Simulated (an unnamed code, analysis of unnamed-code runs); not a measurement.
# monolayer Bi2Se3 with V_Se (site 1), part 2 of 2

We look for the structure, spin, formation energy and gap states of neutral V_Se (site 1) in monolayer Bi2Se3. Model: a cell of 45 host atoms with 1 Se taken out.

unnamed code; plane-wave PAW DFT, PBEsol; supercells relaxed in a periodic cell with vacuum, the primitive cell and the final single points with the Coulomb interaction cut along the normal.

So far, gap on the k-mesh (eV): step 4 (band edges against the vacuum level) 0.906.

### 5. Relaxing the neutral defect (continued)

Level of this step: plane-wave PAW DFT, PBEsol, fully periodic cell with vacuum; relaxation of a defect in a monolayer at fixed charge, a uniform background where charged; PAW set soft_1 (unnamed code).

The steps of the relaxation:

| step | energy less that of the first step (eV) | largest force component (eV/Å) |
| --- | --- | --- |
| 1 | 0.0000 | 0.6799 |
| 2 | -0.2773 | 0.4197 |
| 3 | -0.3733 | 0.1908 |
| 4 | -0.3964 | 0.0149 |
| 5 | -0.3964 | 0.0149 |

The atoms that moved most (Å, from the sites as typed, ahead of the random displacement, the mean shift of all atoms taken out):

| atom | dx | dy | dz | length |
| --- | --- | --- | --- | --- |
| Se14 | -0.067 | -0.039 | 0.087 | 0.117 |
| Se10 | 0.066 | 0.038 | -0.087 | 0.116 |
| Se39 | -0.063 | 0.037 | -0.088 | 0.114 |
| Se34 | -0.001 | -0.073 | -0.087 | 0.113 |
| Se19 | 0.001 | 0.075 | 0.084 | 0.113 |
| Se28 | 0.063 | -0.036 | 0.082 | 0.110 |
| Bi21 | 0.077 | 0.046 | -0.059 | 0.108 |
| Bi41 | -0.074 | -0.042 | 0.058 | 0.103 |

The atoms nearest to the centre after the run:

| atom | distance (Å) |
| --- | --- |
| Bi21 | 2.951 |
| Bi41 | 2.952 |
| Bi40 | 2.955 |
| Bi26 | 2.956 |
| Bi22 | 2.958 |
| Bi35 | 2.958 |
| Se27 | 4.107 |
| Se8 | 4.108 |
| Se18 | 4.109 |
| Se42 | 4.111 |
| Se3 | 4.112 |
| Se37 | 4.113 |

All neutral relaxations:

| moment (μB) | filling | outcome | structures computed | largest displacement from the input (Å) | added thickness (Å) | time |
| --- | --- | --- | --- | --- | --- | --- |
| 0 | fixed | converged | 5 | 0.12 | -0.02 | 6.7 s |
| 2 | smeared | converged | 4 | 0.15 | 0.11 | 14 s |

With the common shift of the atoms taken out, the largest displacement is 0.12 Å, and the sheet with its defect is -0.02 Å thicker than the perfect one.

### 6. Energies and states on the vacuum scale

Single points with the cut-off give energies without the images along the normal, and levels against the vacuum; the images in the plane remain.

The cell differs from the one that the last finished run ended in (c 21.000 → 41.000 Å).

The input, q0.point.pbesol/input.yaml:

```yaml
crystal:
  lattice:
    - [12.33900227, 0.0, 0.0]
    - [-6.16950114, 10.68588943, 0.0]
    - [0.0, 0.0, 41.0]
  atoms:
    - { symbol: Bi, position: [0.11161358, 0.22179117, 0.54634439] }
    - { symbol: Bi, position: [0.22176124, 0.1114246, 0.453863] }
[... 18 atom lines left out ...]
    - { symbol: Bi, position: [0.45285863, 0.55974661, 0.54555546] }
    - { symbol: Bi, position: [0.55940743, 0.45207309, 0.45444252] }
[... 3 atom lines left out ...]
    - { symbol: Bi, position: [0.55939868, 0.77375845, 0.45443167] }
[... 8 atom lines left out ...]
    - { symbol: Bi, position: [0.77391222, 0.55961169, 0.54565955] }
[... 4 atom lines left out ...]
    - { symbol: Bi, position: [0.77377033, 0.8807029, 0.54562937] }
    - { symbol: Bi, position: [0.88091216, 0.77372575, 0.45453933] }
[... 2 atom lines left out ...]
    - { symbol: Se, position: [0.88711081, 0.77685838, 0.58482657] }
  periodic: [true, true, false]
basis:
  ecutwfc: 420
  xc_grid: 2
hamiltonian:
  xc: pbesol
  pseudopotentials: { kind: paw, paw: { folder: soft_1 }, xc_functional: pbe }
kpoints:
  mp_grid: { grid: [2, 2, 1] }
scf:
  occupations: { method: fixed }
  max_iter: 60
output:
  forces: true
  eigenvalues: true
  eigenstates: { localisation: true }
  populations: true
  dos: { e_range: [-4, 4], de: 0.05, method: smearing }
checkpoint:
  write: "../q0.point.pbesol.run"
  compress: false
  write_wavefunctions: false
  write_every: 100000
```

Run with:

```console
$ dft run input.yaml --threads 32 --pin off --max-ram 84787MiB --backend cuda --events-out ev --progress --plain --runs-dir out --max-vram 78GiB
```

Numbers of over 12 decimals in the logs are rounded to 6 here.

Output:

```text
[...]
Crystal: 44 atoms, lattice volume = 5405.982 Å³
Basis set: ecut = 420 eV, 105791 PW (Γ), exchange–correlation on 180×180×576 points (8 copies of the dense FFT grid, shifted against one another)
Bands: 412, of which v1, the nominal top of the filled ones, is band 343 counted from 1 (342 counted from 0)
[...]
k-points: 4
[...]
SCF iter   2: F=—  HF=-361447.729885 eV  |F-HF|=—  |Δ(HF+E_count)|=    3.45e0  Δρ=8.77e-3  dr2=3.10e1  ethr=3.10e-3  ⟨swp⟩=4.0  Hψ=2783  notcnv=0  defer=259
[...]
SCF iter  13: F=—  HF=-361444.168918 eV  |F-HF|=—  |Δ(HF+E_count)|=   4.48e-8  Δρ=1.78e-6  dr2=1.64e-7  ethr=3.42e-10  ⟨swp⟩=3.0  Hψ=2054  notcnv=0  defer=266
SCF iter  14: F=-361444.168919 eV  HF=-361444.168919 eV  |F-HF|=4.84e-8  |Δ(HF+E_count)|=   1.05e-7  Δρ=7.36e-7  dr2=8.61e-8  ethr=1.46e-11  ⟨swp⟩=32.2  Hψ=13689  notcnv=0
SCF 1 converged in 14 iterations: F = -361444.168919 eV  dr2 = 8.61e-8
[...]
SCF converged after 14 iterations
Free energy (F): -361444.168919 eV
[...]
Fermi energy:    -5.107432 eV
[...]
--- Löwdin populations: 44 sites ---
[...]
spilling = 0.002681 (of n_electrons = 686.000000)
[...]
```

Wall time 11 s (1 × NVIDIA GB200 with 32 threads of Arm Neoverse V2, shared host); peak memory 6.7 GiB.

With the cut-off the largest force on the relaxed structure is 0.015 eV/Å, so the structure stays at rest.

States next to the filling edge at the first k-point, on the run's own zero (eigenstates.tsv). The participation number counts the atoms that a state is spread over, of 44; bands count from 0.

| spin | band | energy (eV) | occupation | participation | largest share on | share |
| --- | --- | --- | --- | --- | --- | --- |
| both | 337 | -6.272 | 2.00 | 28.9 | Se13 | 0.06 |
| both | 338 | -6.271 | 2.00 | 28.9 | Se13 | 0.07 |
| both | 339 | -6.229 | 2.00 | 30.4 | Se32 | 0.05 |
| both | 340 | -6.228 | 2.00 | 30.4 | Se32 | 0.05 |
| both | 341 | -6.125 | 2.00 | 32.2 | Se28 | 0.05 |
| both | 342 | -5.680 | 2.00 | 18.9 | Se10 | 0.07 |
| both | 343 | -4.829 | 0.00 | 38.1 | Bi25 | 0.04 |
| both | 344 | -4.678 | 0.00 | 19.1 | Bi26 | 0.08 |
| both | 345 | -4.266 | 0.00 | 32.2 | Bi31 | 0.05 |
| both | 346 | -4.266 | 0.00 | 32.2 | Bi11 | 0.05 |
| both | 347 | -4.237 | 0.00 | 33.9 | Se33 | 0.04 |

Under PBEsol at the first k-point of a 2×2×1 Γ-centred mesh, the highest filled state is spread over 19 of 44 atoms, and the lowest empty one, 0.85 eV above it, is spread over 38 of 44 atoms.

Formation energy from total energies, with Se (trigonal (grey) selenium) as references:

| total moment (μB) | formation energy (eV) |
| --- | --- |
| 0 | 2.00 |
| 2 | 2.48 |

At the limits that the elements set: 1.40 eV (Bi-rich) and 2.00 eV (Se-rich); other compounds of these elements are not counted.

### 7. Outcome

| Quantity | Value |
| --- | --- |
| valence top of the perfect sheet below vacuum | 6.02 eV |
| gap of the perfect sheet (PBEsol), on this mesh alone | 0.91 eV |
| largest displacement, common shift taken out | 0.12 Å |
| atoms nearest to the centre | Bi 2.95, Bi 2.95, Bi 2.95, Bi 2.96, Bi 2.96, Bi 2.96 Å |
| formation energy, elements as references (PBEsol) | 2.00 eV |
| moment of the lowest state among those obtained | 0 μB |
| levels over 0.1 eV inside the gap, on about a quarter of the atoms or fewer | 0 |
| further levels over 0.1 eV inside the gap, spread wider | 1 |

Under PBEsol the neutral defect costs 2.00 eV against the perfect sheet and the elements' reference phases, lowest with the moment held at 0 μB; the state with 2 μB lies 0.49 eV higher. At the first k-point no level inside the gap and clear of its edges is confined to about a quarter of the atoms or fewer. 1 more level lies inside the gap, spread over more atoms. Keep in mind: the images lie 12.3 Å apart in the plane; semilocal functionals make the gap too small and spread bound carriers; Kohn–Sham levels are not transition levels, and excitons, strong in sheets, are left out; spin–orbit coupling, which matters for the heavy atoms here, is left out; a free-standing sheet, no substrate.

[Logs are printed without paths, hosts, clocks, repeated set-up lines and the standing remarks that a program may print on its own settings, such as how far it seeks lower states.]

[Hosts, paths, dates, database ids (printed as entryN), source tags and the programs' standing remarks are cut or masked in the printed files.]

[Maps of the electrostatic potential energy from the unnamed code leave out the sawtooth potential of an applied field or a dipole correction, so their vacuum need not be flat.]
